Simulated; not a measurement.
# ScSi2 with random displacements of 0.04 Å: unfolded bands

Aim: the bands of ScSi2 with random displacements of 0.04 Å unfolded onto the small cell's zone, to see what atomic motion does to them.

Main program and level: unnamed code; DFT, r2SCAN, plane-wave PAW, default files, scalar-relativistic.

**1. The structure**

The cell holds 24 atoms: 8 Sc and 16 Si. Its edges and angles: a = 7.427 Å, b = 7.427 Å, c = 8.280 Å, α = 75.9°, β = 104.1°, γ = 62.8°. It derives from ScSi2. How the cell was made: thermal; rms displacement (Å): 0.04.

**2. Unfolding onto the small cell**

The supercell folds the bands of 8 small cells together. Projecting each state on the small cell's wave vectors undoes that and gives the initial-state part of what angle-resolved photoemission maps, without matrix elements.

input.yaml

```yaml
crystal:
  lattice:
    - [-5.49, 3.1696529779, 3.87]
    - [-5.49, 3.1696529779, -3.87]
    - [-3.66, -6.3393059558, -3.87]
  atoms:
    - { symbol: Sc, position: [0.626663675, 0.8763144313, 0.7478676372] }
    - { symbol: Sc, position: [0.1218300724, 0.3813444845, 0.7491386781] }
    - { symbol: Sc, position: [0.2507356258, 0.7463686087, 0.5005988558] }
    - { symbol: Sc, position: [0.7508869186, 0.2463302469, 0.5014036604] }
    - { symbol: Sc, position: [0.8804560482, 0.6172882519, 0.2512260411] }
    - { symbol: Sc, position: [0.3706928281, 0.1246239285, 0.251964627] }
    - { symbol: Sc, position: [0.4969394829, 0.5026293253, 0.9986476308] }
    - { symbol: Sc, position: [0.9945048159, 0.0018359034, 0.9978169276] }
    - { symbol: Si, position: [0.6629998061, 0.6711896818, 0.5010794194] }
    - { symbol: Si, position: [0.1685841341, 0.1640780183, 0.5062578959] }
    - { symbol: Si, position: [0.2917636036, 0.5372947326, 0.252546839] }
    - { symbol: Si, position: [0.7929994957, 0.0437670136, 0.2523126743] }
    - { symbol: Si, position: [0.9161285068, 0.4200289874, 0.0034124393] }
    - { symbol: Si, position: [0.4195314951, 0.9129599438, 0.999410836] }
    - { symbol: Si, position: [0.5443963903, 0.2955438737, 0.7493224965] }
    - { symbol: Si, position: [0.0454090491, 0.7863021095, 0.7498754948] }
    - { symbol: Si, position: [0.8303413297, 0.833898841, 0.4948941948] }
    - { symbol: Si, position: [0.3385139663, 0.3365416676, 0.5021677872] }
    - { symbol: Si, position: [0.4620133959, 0.7058674817, 0.2490240101] }
    - { symbol: Si, position: [0.9555927566, 0.2093811022, 0.2508527795] }
    - { symbol: Si, position: [0.083592428, 0.5839077324, 0.9964146718] }
    - { symbol: Si, position: [0.578767792, 0.0856329474, 0.0005100042] }
    - { symbol: Si, position: [0.7003655833, 0.4644208701, 0.7468509162] }
    - { symbol: Si, position: [0.2127603436, 0.9579929773, 0.748395349] }
kpoints:
  mp_grid: { grid: [6, 6, 4] }
scf:
  occupations: { method: fermi_dirac, width: 0.05 }
  n_extra_bands: 25
hamiltonian:
  xc: r2scan
  pseudopotentials: { kind: paw }
output:
  forces: true
  stress: true
  dos:
    projected:
      site_lists:
        Sc: [0, 1, 2, 3, 4, 5, 6, 7]
        Si: [8, 9, 10, 11, 12, 13, 14, 15, 16, 17, 18, 19, 20, 21, 22, 23]
    de: 0.05
    e_range: [-30, 12]
    method: { smearing: { sigma: 0.1, scheme: gaussian } }
  eigenstates:
    kpoints:
      - [0.0, 0.0, 0.0]
      - [-0.0625, -0.0625, -0.125]
      - [-0.125, -0.125, -0.25]
      - [-0.1875, -0.1875, -0.375]
      - [-0.25, -0.25, -0.5]
      - [-0.3125, -0.3125, 0.375]
      # [... 34 more points ...]
      - [0.375, 0.375, 0.250001]
      - [0.5, -0.5, 0.166668]
    e_range: [-9.0, 4.0]
    unfold: { supercell_matrix: [[-1, 1, 1], [-1, 1, -1], [-2, -2, -1]] }
```

Launch:

```console
dft run input.yaml --threads 8 --pin off --max-ram 12288MiB --backend cpu --events-out ev --progress --plain --runs-dir out
```

Numbers of over 12 decimals in the logs are rounded to 6 here.

What it wrote:

```text
scf.n_extra_bands = 25 over 76 filled bands (N_el = 152.0): the run solves 101 bands
Engine: dft, aarch64-unknown-linux-gnu
Pseudopotentials: kind: paw
Pseudopotential: Sc, paw, valence charge 11, recommended cutoff 500 eV (meta_gga), Sc.paw
Pseudopotential: Si, paw, valence charge 4, recommended cutoff 500 eV (meta_gga), Si.paw
Functional definition: r2SCAN
  parameter k0 = 0.174
  parameter k1 = 0.065
  parameter a1 = 4.9479
  exchange = r2scan_x(k0 = k0, k1 = k1, a1 = a1)
  correlation = r2scan_c
Crystal: 24 atoms, lattice volume = 359.165 Å³
Basis set: ecut = 500 eV, 9103 PW (Γ), exchange–correlation on 240×240×256 points (64 copies of the dense FFT grid, shifted against one another)
Bands: 101, of which v1, the nominal top of the filled ones, is band 76 counted from 1 (75 counted from 0)
Symmetry: 1 space group operations
Space group: P1 (ITA 1), of the structure as read, at distance tolerance 7.1e-5 Å
k-points: 76 of 144 (time reversal used)
Non-local potential: Sc, projectors of the file, l = 0: 3, l = 1: 2, l = 2: 3, l = 3: 1
Non-local potential: Si, projectors of the file, l = 0: 2, l = 1: 2, l = 2: 2
PAW form: soft (Blöchl's): semilocal exchange-correlation on the pseudo side does not see the compensation charge
PAW frozen core: Sc, regenerated for the run's functional (the file was generated under x = pbe(κ = 0.804, μ = 0.219515), c = pbe(β = 0.066725))
PAW frozen core: Si, regenerated for the run's functional (the file was generated under x = pbe(κ = 0.804, μ = 0.219515), c = pbe(β = 0.066725))
PAW one-centre angular grid: Sc, 590 points (default); XC on 160 Gauss nodes
PAW one-centre angular grid: Si, 302 points (default); XC on 160 Gauss nodes
Initial density: superposition of atomic densities (neutral atoms: chi_scale 0, normalization atom), corrected by the library's trained network
Initial wavefunctions: pseudopotential atomic-orbital guess
Functional: x = r2scan, c = r2scan; τ floored in thin density (d = 2e-4 eV/Å³)
SCF iter   1: F=—  HF=-27351.813567 eV  |F-HF|=—  |Δ(HF+E_count)|=         —  Δρ=8.51e-3  dr2=2.74e-1  dr2_τ=3.42e-1  ethr=1.77e-3  ⟨swp⟩=7.0  Hψ=37686  notcnv=0  defer=101
preconditioner: auto → Kerker (q_TF=auto, 2.364 Å⁻¹)  [metal: Δε(μ)=0.004 eV  Ē_g=7.757 eV  σ=0.050 eV  W_gap=0.02  n_scr=82 (ndim 8)  ℏωp=18.4 eV  f_vac=0.000  D(μ)=13.33/eV (n_scr^D=104)]
SCF iter   2: F=—  HF=-27352.295381 eV  |F-HF|=—  |Δ(HF+E_count)|=   4.82e-1  Δρ=3.85e-3  dr2=4.93e-2  dr2_τ=2.16e-3  ethr=1.80e-4  ⟨swp⟩=3.1  Hψ=16129  notcnv=0  defer=736
SCF iter   3: F=—  HF=-27352.297896 eV  |F-HF|=—  |Δ(HF+E_count)|=   2.52e-3  Δρ=1.32e-3  dr2=4.19e-3  dr2_τ=3.52e-4  ethr=3.24e-5  ⟨swp⟩=2.7  Hψ=12164  notcnv=0  defer=736
SCF iter   4: F=—  HF=-27352.300170 eV  |F-HF|=—  |Δ(HF+E_count)|=   2.27e-3  Δρ=3.59e-4  dr2=5.31e-4  dr2_τ=9.10e-6  ethr=2.75e-6  ⟨swp⟩=2.2  Hψ=9841  notcnv=0  defer=736
SCF iter   5: F=—  HF=-27352.300462 eV  |F-HF|=—  |Δ(HF+E_count)|=   2.93e-4  Δρ=9.61e-5  dr2=5.35e-5  dr2_τ=1.14e-6  ethr=3.49e-7  ⟨swp⟩=2.1  Hψ=9931  notcnv=0  defer=736
SCF iter   6: F=—  HF=-27352.300631 eV  |F-HF|=—  |Δ(HF+E_count)|=   1.69e-4  Δρ=5.04e-5  dr2=1.45e-5  dr2_τ=7.97e-7  ethr=3.52e-8  ⟨swp⟩=2.0  Hψ=12589  notcnv=0  defer=736
SCF iter   7: F=—  HF=-27352.300633 eV  |F-HF|=—  |Δ(HF+E_count)|=   2.31e-6  Δρ=1.36e-5  dr2=8.30e-7  dr2_τ=2.58e-8  ethr=9.52e-9  ⟨swp⟩=2.0  Hψ=11655  notcnv=0  defer=736
SCF iter   8: F=-27352.300634 eV  HF=-27352.300634 eV  |F-HF|=2.37e-8  |Δ(HF+E_count)|=   8.89e-7  Δρ=3.29e-6  dr2=4.19e-8  dr2_τ=1.81e-9  ethr=6.58e-11  ⟨swp⟩=13.8  Hψ=37845  notcnv=0
SCF 1 converged in 8 iterations: F = -27352.300634 eV  dr2 = 4.19e-8
  greatest PAW one-centre occupation: 0.998 electrons in one spin orbital (limit 2), on the Sc atom at site 2 (counted from 0), in its partial waves of l = 1
NSCF: frozen V_eff on 42 k-points
SCF converged after 8 iterations
Free energy (F): -27352.300634 eV
Harris-Foulkes:  -27352.300634 eV  (|F-HF|=2.37e-8)
Internal energy: -27352.189044 eV  (E = F + TS)
E sigma→0 (E₀):  -27352.244839 eV
Entropy (-TS):   -0.111590 eV (-4.650 meV/atom)
Fermi energy:    12.762411 eV
--- Per-component energies (eV) ---
  E_band       = -835.307931
  E_kinetic    = 2861.439579
  E_local      = -6707.740964  (includes V_loc(G=0)·N_el)
  E_nonlocal   = 1080.679006
  E_hartree    = 2428.124861
  E_xc         = -1682.959633
  E_vxc        = -2010.806469  (∫ρ·V_xc dr)
  E_paw        = -16035.038147  (= ΣΔE_a)
  E_vpaw       = -1024.885912  (= ΣTr[D̂ρ^β])
  E_aug_tail   = 0.000105  (compensation charges beyond the density's cutoff)
  E_vtau       = 109.756499  (kinetic-family band-sum trace: ∫τ·v_τ [+ j·A + Jᵃ·Aᵃ] dr)
  E_ewald      = -9293.562989
  E_core_change = -3.130863  (= ΣΔE_core)
  E_smearing   = -0.111590  (= −TS)
  E_closure    = 0.000000  (closes the sum)
  Σ components = -27352.300634   (vs F -27352.300634, Δ=0.00e0)
--- Forces (eV/Å), atoms counted from 1 ---
  atom   1  Sc    -0.09184788    -0.04947737    -0.03803662
  atom   2  Sc     0.13729449    -0.11294516     0.13923231
  atom   3  Sc    -0.02622958     0.17054682    -0.16058210
  atom   4  Sc    -0.14799752     0.04417806    -0.03037076
  atom   5  Sc    -0.11165026     0.03401245    -0.20643834
  atom   6  Sc    -0.03314813     0.11337802    -0.03023722
  atom   7  Sc    -0.03149954    -0.07276702     0.11044403
  atom   8  Sc    -0.15837459     0.02212468     0.15388715
  atom   9  Si     0.50138050     0.25792036     0.11544100
  atom  10  Si    -0.20609105     2.01009502    -0.02547698
  atom  11  Si    -0.11335740     1.28319529    -0.03165235
  atom  12  Si     1.00292585     0.44600541     0.06251985
  atom  13  Si     1.00784474     0.33851211     0.12318761
  atom  14  Si    -0.06721906    -0.02636380    -0.13160748
  atom  15  Si     0.57609782    -1.45074829     0.08424612
  atom  16  Si    -0.09028256     1.08497556    -0.16790672
  atom  17  Si    -0.74812436    -0.55742569     0.04778823
  atom  18  Si     1.26026609    -1.02804557     0.03499044
  atom  19  Si     0.35396403    -0.51544750    -0.06627444
  atom  20  Si    -0.94295221     0.01573419     0.11620650
  atom  21  Si    -0.53711873    -0.61601602    -0.09483214
  atom  22  Si    -0.49641348     0.36117476     0.01068843
  atom  23  Si    -1.69126691    -0.27961857     0.13986984
  atom  24  Si     0.65378555    -1.47299907    -0.15508705
  max |Σ_I F_I| component: 1.42e-5 eV/Å
--- Stress (GPa, compression-positive) ---
       35.060649      -0.830552       0.057436
       -0.830552      39.013120      -0.030727
        0.057436      -0.030727       0.769336
  P = ⅓ Tr σ = 24.9477 GPa (249.477 kbar)
--- Band table (eV; the first three rows and the last of 76) ---
  k-point 0: bands = [... 72 lower, 12.4877, 12.4966, 13.1403, 13.2205, 13.2470, 13.2946, 13.3084, 13.3181, ... 21 higher]
  k-point 1: bands = [... 72 lower, 12.0401, 12.6311, 12.6896, 12.7823, 13.1680, 13.2300, 13.3356, 13.4662, ... 21 higher]
  k-point 2: bands = [... 72 lower, 12.2676, 12.3102, 12.4150, 12.4356, 12.7699, 12.8200, 13.4857, 13.5499, ... 21 higher]
  k-point 75: bands = [... 72 lower, 11.6520, 12.4071, 12.8070, 12.8518, 12.9069, 12.9458, 13.1448, 13.1668, ... 21 higher]
```

The job ended after 2.4 min (8 threads of Arm Neoverse V2, shared host; peak memory 4.7 GiB).

This step gave:

```
free energy                                    : -27352.3006 eV
energy at zero smearing                        : -27352.2448 eV
smearing term TS                               : 0.1116 eV
Fermi energy                                   : 12.76 eV
symmetry operations                            : 1
pressure                                       : 24.95 GPa
zero of energy                                 : Fermi level
share of occupied states in no projected shell : 0.0135 of the occupied states in the window
DOS at the Fermi level                         : 14.03 states/eV/cell
```

A(k,E), total over k along the path and E. Zero: Fermi level.

Ten even steps from '_' (0.00 eV⁻¹) to '@' (3.76 eV⁻¹), each cell a mean:
```
++==--==::::==::..::__::--====++**++++::..--======**--==::__
@@@@@@++--__------..____::--##@@====##::--..__..==______--__
%%--..**%%==....**..____++%%##@@==__::%%..____==::______----
..------::++..__::**====**--::..++::..--##**==--____________
____..______........::::________..**--____::++________::____
____________::______--::__________==##::__..++======--..____
______________++____::--________......####**----____________
______________..__..::__--..____..______::::__....__________
====--..____::..::--______--==--::______________..__________
..__..----__..__++..__________..________::::____::__________
________..==..--..--::______________--####**::____::________
++....::======..____::--::..::++####**..__..--____..::______
@@@@**::..______________::==@@%%==..________::::____::====##
__..::==::________________::::__::__________....::__..--==::
__::____::--..__________......__..::__________..::====::____
____________::__________::--______::__________::__------____
____::________________::________________________....____..__
______________::____..__....________::________..==______::__
______::____________::__..____________::______::..______..--
______________..::::..__..____________..--..--..::__________
______::________::..__::________________..::..______________
____________________..____________________________::________
```
Columns: k along the path (Å⁻¹) from 0 to 5.08 (not evenly spaced); rows upwards: E (eV) from -8.7 to 2.22.

Peaks of A(k,E) at the labelled points: for each region the eleven nearest the zero at most, each over 6 % of that point's highest, and the highest may be left out; weight and spread sum the levels within three half widths or 0.3 eV, so near peaks share levels. Peaks of the spectral function:

| point | weight on | E (eV) | A (1/eV) | weight near the peak | rms spread of levels (eV) |
| --- | --- | --- | --- | --- | --- |
| Γ | total | -3.92 | 4.999 | 1.981 | 0.081 |
| Γ | total | -3.76 | 5.619 | 2.972 | 0.127 |
| Γ | total | -3.62 | 5.127 | 1.982 | 0.075 |
| Γ | total | -2.12 | 3.981 | 0.999 | 0.027 |
| Γ | total | 0.98 | 4.743 | 1.934 | 0.088 |
| Γ | total | 1.14 | 5.228 | 2.913 | 0.152 |
| Γ | total | 1.34 | 4.877 | 1.971 | 0.104 |
| Γ | total | 1.78 | 7.609 | 1.971 | 0.026 |
| M | total | -4.9 | 3.802 | 0.968 | 0.033 |
| M | total | -3.5 | 3.982 | 0.996 | 0.03 |
| M | total | -2.9 | 3.948 | 0.99 | 0.008 |
| M | total | 0.48 | 3.881 | 1.005 | 0.033 |
| M | total | 0.86 | 4.05 | 1.003 | 0.039 |
| K | total | -7.88 | 3.937 | 0.995 | 0 |
| K | total | -2.4 | 5.778 | 1.974 | 0.048 |
| K | total | 0.84 | 6.959 | 1.977 | 0.044 |
| K | total | 1.4 | 3.77 | 0.999 | 0.049 |
| A | total | -7.8 | 3.902 | 0.999 | 0.019 |
| A | total | -2.88 | 4.564 | 1.975 | 0.092 |
| A | total | -2.72 | 4.588 | 1.975 | 0.092 |
| A | total | -1.22 | 5.158 | 1.98 | 0.069 |
| A | total | -1.12 | 5.145 | 1.96 | 0.063 |
| A | total | 0.4 | 7.664 | 1.979 | 0.024 |
| A | total | 1.86 | 3.775 | 0.969 | 0.027 |
| L | total | -5.32 | 4.003 | 0.987 | 0.005 |
| L | total | -4.74 | 3.802 | 1.007 | 0.033 |
| L | total | -4.02 | 3.877 | 0.996 | 0.044 |
| L | total | -0.34 | 2.882 | 0.99 | 0.075 |
| L | total | 2.2 | 3.633 | 0.994 | 0.045 |
| H | total | -6.94 | 3.631 | 0.997 | 0.026 |
| H | total | -4.06 | 6.834 | 1.952 | 0.033 |
| H | total | 1.04 | 3.829 | 0.991 | 0.035 |

The DOS has structure finer than the step of the table below, so its rows give means over 1 eV, whole bins alone (the curve runs from -30.0 to 2.12 eV). Peaks (eV: height): total -29.6: 212; Si 3p -6.1: 7.85, -5.2: 10.4, -4.3: 9.62, -3.7: 9.00; Sc 3d -1.7: 5.48, -0.1: 6.51; Si 3s -13.6: 3.82, -12.9: 3.24, -12.3: 3.20, -11.6: 4.11; Sc 4p* -0.1: 1.44, 2.0: 2.88.

* holds the states left over by the projection beside any projected weight of its own. The DOS by E, zero at the Fermi level; means over each step; values in states/eV/cell:

| E (eV) | total | Si 3p | Sc 3d | Si 3s | Sc 4p* | Sc 4s | Sc 3p |
| --- | --- | --- | --- | --- | --- | --- | --- |
| -29 | 14.8 | 0.151 | 0.00663 | 0.0164 | 0 | 0.00817 | 14.6 |
| -28 | 0 | 0 | 0 | 0 | 0 | 0 | 0 |
| -27 | 0 | 0 | 0 | 0 | 0 | 0 | 0 |
| -26 | 0 | 0 | 0 | 0 | 0 | 0 | 0 |
| -25 | 0 | 0 | 0 | 0 | 0 | 0 | 0 |
| -24 | 0 | 0 | 0 | 0 | 0 | 0 | 0 |
| -23 | 0 | 0 | 0 | 0 | 0 | 0 | 0 |
| -22 | 0 | 0 | 0 | 0 | 0 | 0 | 0 |
| -21 | 0 | 0 | 0 | 0 | 0 | 0 | 0 |
| -20 | 0 | 0 | 0 | 0 | 0 | 0 | 0 |
| -19 | 0 | 0 | 0 | 0 | 0 | 0 | 0 |
| -18 | 0 | 0 | 0 | 0 | 0 | 0 | 0 |
| -17 | 0 | 0 | 0 | 0 | 0 | 0 | 0 |
| -16 | 0 | 0 | 0 | 0 | 0 | 0 | 0 |
| -15 | 0.141 | 0.00351 | 0.00129 | 0.0901 | 3.3e-4 | 0.0454 | 0 |
| -14 | 2.89 | 0.326 | 0.0433 | 1.96 | 0.0343 | 0.514 | 0 |
| -13 | 4.49 | 1.07 | 0.182 | 2.82 | 0.0699 | 0.335 | 0 |
| -12 | 5.62 | 1.78 | 0.389 | 3.21 | 0.0845 | 0.147 | 0 |
| -11 | 2.82 | 0.979 | 0.255 | 1.54 | 0.0394 | 0.0145 | 0 |
| -10 | 3.65 | 1.91 | 0.265 | 1.35 | 0.0452 | 0.0848 | 0 |
| -9 | 4.12 | 2.29 | 0.298 | 1.44 | 0.0542 | 0.0392 | 0 |
| -8 | 3.21 | 1.96 | 0.266 | 0.884 | 0.0314 | 0.0683 | 0 |
| -7 | 5.97 | 4.48 | 0.415 | 0.674 | 0.0751 | 0.329 | 0 |
| -6 | 8.13 | 6.39 | 0.685 | 0.572 | 0.121 | 0.360 | 0 |
| -5 | 11.4 | 9.46 | 1.11 | 0.335 | 0.197 | 0.284 | 0 |
| -4 | 10.7 | 8.26 | 1.95 | 0.0913 | 0.213 | 0.170 | 0 |
| -3 | 6.21 | 3.51 | 2.31 | 0.114 | 0.194 | 0.0849 | 0 |
| -2 | 7.02 | 2.45 | 3.79 | 0.291 | 0.375 | 0.119 | 0 |
| -1 | 5.66 | 1.85 | 2.83 | 0.470 | 0.388 | 0.131 | 0 |
| 0 | 10.9 | 3.59 | 4.82 | 1.29 | 1.03 | 0.196 | 0 |
| 1 | 14.2 | 2.47 | 8.61 | 0.879 | 1.48 | 0.759 | 0 |

Simulated valence spectra by photon energy, shown to 13 eV, since a deeper line would dwarf them at some energies; the 100 % can be that line's tail at the edge; this run's widths, added to any smearing of the DOS itself: Gaussian 0.15 eV, Lorentzian 0.1 eV plus 0.03 an eV of depth. The intensity by binding energy, zero at the Fermi level; values in % of the maximum within 13 eV:

| binding energy (eV) | 21.2 eV | 100 eV | 1486.7 eV | 5950 eV | 9251.7 eV |
| --- | --- | --- | --- | --- | --- |
| -1.0 | 1.45 | 1.64 | 1.64 | 1.02 | 0.939 |
| -0.5 | 3.29 | 3.49 | 2.87 | 1.95 | 1.84 |
| 0.0 | 62.7 | 62.2 | 40.3 | 30.4 | 29.7 |
| 0.5 | 72.3 | 74.4 | 58.5 | 47.0 | 46.2 |
| 1.0 | 61.0 | 58.2 | 27.0 | 17.9 | 17.3 |
| 1.5 | 72.5 | 67.7 | 23.2 | 12.2 | 11.5 |
| 2.0 | 68.7 | 65.3 | 24.7 | 13.6 | 12.9 |
| 2.5 | 62.2 | 61.7 | 25.9 | 13.7 | 12.7 |
| 3.0 | 47.8 | 51.2 | 21.2 | 8.20 | 7.11 |
| 3.5 | 57.3 | 67.7 | 30.6 | 9.83 | 8.02 |
| 4.0 | 44.6 | 61.2 | 35.3 | 12.6 | 10.5 |
| 4.5 | 35.6 | 56.5 | 40.8 | 17.2 | 15.0 |
| 5.0 | 35.0 | 58.9 | 47.9 | 23.1 | 20.9 |
| 5.5 | 29.3 | 49.8 | 47.2 | 27.5 | 25.9 |
| 6.0 | 24.1 | 42.4 | 46.8 | 31.0 | 29.9 |
| 6.5 | 18.8 | 34.5 | 42.7 | 30.1 | 29.1 |
| 7.0 | 15.2 | 28.4 | 40.0 | 30.4 | 29.7 |
| 7.5 | 12.5 | 22.9 | 38.6 | 32.1 | 31.6 |
| 8.0 | 9.50 | 17.4 | 35.4 | 31.1 | 30.7 |
| 8.5 | 9.70 | 18.1 | 40.7 | 36.7 | 36.3 |
| 9.0 | 11.4 | 21.9 | 52.4 | 48.1 | 47.7 |
| 9.5 | 13.0 | 25.5 | 64.0 | 59.5 | 59.1 |
| 10.0 | 10.3 | 20.4 | 52.7 | 49.5 | 49.2 |
| 10.5 | 4.84 | 11.3 | 32.3 | 30.7 | 30.5 |
| 11.0 | 4.97 | 17.1 | 53.4 | 52.4 | 52.2 |
| 11.5 | - | 28.6 | 94.0 | 93.7 | 93.7 |
| 12.0 | - | 26.7 | 92.7 | 93.0 | 93.1 |
| 12.5 | - | 23.7 | 88.7 | 90.0 | 90.3 |

Maxima picked by a test of local sharpness, so broad peaks and shoulders can be missing; peaks within 0.45 eV of a curve's cut are left out. Valence peaks, by row, the first 40 of 46 rows:

| photon energy (eV) | binding energy (eV) | height (% of the maximum within 13 eV) | main shell | its share (%) |
| --- | --- | --- | --- | --- |
| 21.2 | 9.5 | 13.06 | Sc 3d | 49.47 |
| 21.2 | 8.25 | 10.21 | Sc 3d | 54.93 |
| 21.2 | 5.1 | 35.4 | Sc 3d | 62.84 |
| 21.2 | 3.6 | 59.28 | Sc 3d | 83.71 |
| 21.2 | 2.2 | 69.64 | Sc 3d | 94.01 |
| 21.2 | 1.65 | 87.94 | Sc 3d | 95.23 |
| 21.2 | 0.9 | 62.27 | Sc 3d | 93.73 |
| 21.2 | 0.15 | 100 | Sc 3d | 91.85 |
| 100 | 11.65 | 29.81 | Si 3s | 52.02 |
| 100 | 9.5 | 25.61 | Si 3p | 41.75 |
| 100 | 8.25 | 18.77 | Si 3p | 44.52 |
| 100 | 5.1 | 59.49 | Si 3p | 64.17 |
| 100 | 4.25 | 60.08 | Si 3p | 57.32 |
| 100 | 3.65 | 72.49 | Sc 3d | 56.34 |
| 100 | 2.3 | 67.55 | Sc 3d | 80.01 |
| 100 | 1.7 | 82.28 | Sc 3d | 84.63 |
| 100 | 0.15 | 100 | Sc 3d | 76.54 |
| 1487 | 12.9 | 88.09 | Si 3s | 89.54 |
| 1487 | 11.7 | 100 | Si 3s | 90.5 |
| 1487 | 9.55 | 64.22 | Si 3s | 82.17 |
| 1487 | 7.45 | 38.94 | Si 3s | 62.08 |
| 1487 | 6.65 | 43.98 | Si 3s | 46.6 |
| 1487 | 6.05 | 47.4 | Si 3p | 45.62 |
| 1487 | 5.2 | 50.7 | Si 3p | 59.92 |
| 1487 | 3.75 | 35.73 | Si 3p | 72.49 |
| 1487 | 2.25 | 27.59 | Si 3s | 37.76 |
| 1487 | 1.7 | 28.2 | Si 3p | 30.54 |
| 1487 | 0.3 | 72.31 | Si 3s | 65.95 |
| 5950 | 12.95 | 90.41 | Si 3s | 92.78 |
| 5950 | 11.7 | 100 | Si 3s | 96.27 |
| 5950 | 9.55 | 59.81 | Si 3s | 93.85 |
| 5950 | 7.5 | 32.21 | Si 3s | 81.11 |
| 5950 | 6.75 | 31.93 | Si 3s | 70.05 |
| 5950 | 6.1 | 31.95 | Si 3s | 64.19 |
| 5950 | 2.2 | 15.53 | Si 3s | 71.88 |
| 5950 | 1.7 | 14.75 | Si 3s | 61.2 |
| 5950 | 0.3 | 58.31 | Si 3s | 87 |
| 9252 | 12.95 | 90.89 | Si 3s | 92.77 |
| 9252 | 11.7 | 100 | Si 3s | 96.78 |
| 9252 | 9.55 | 59.37 | Si 3s | 95.05 |

[end of part 1 of 2]

[Logs are printed without paths, hosts, clocks, repeated set-up lines and the standing remarks that a program may print on its own settings, such as how far it seeks lower states.]

[Hosts, paths, dates, database ids (printed as entryN), source tags and the programs' standing remarks are cut or masked in the printed files.]

[Maps of the electrostatic potential energy from the program leave out the sawtooth potential of an applied field or a dipole correction, so their vacuum need not be flat; work functions include it.]
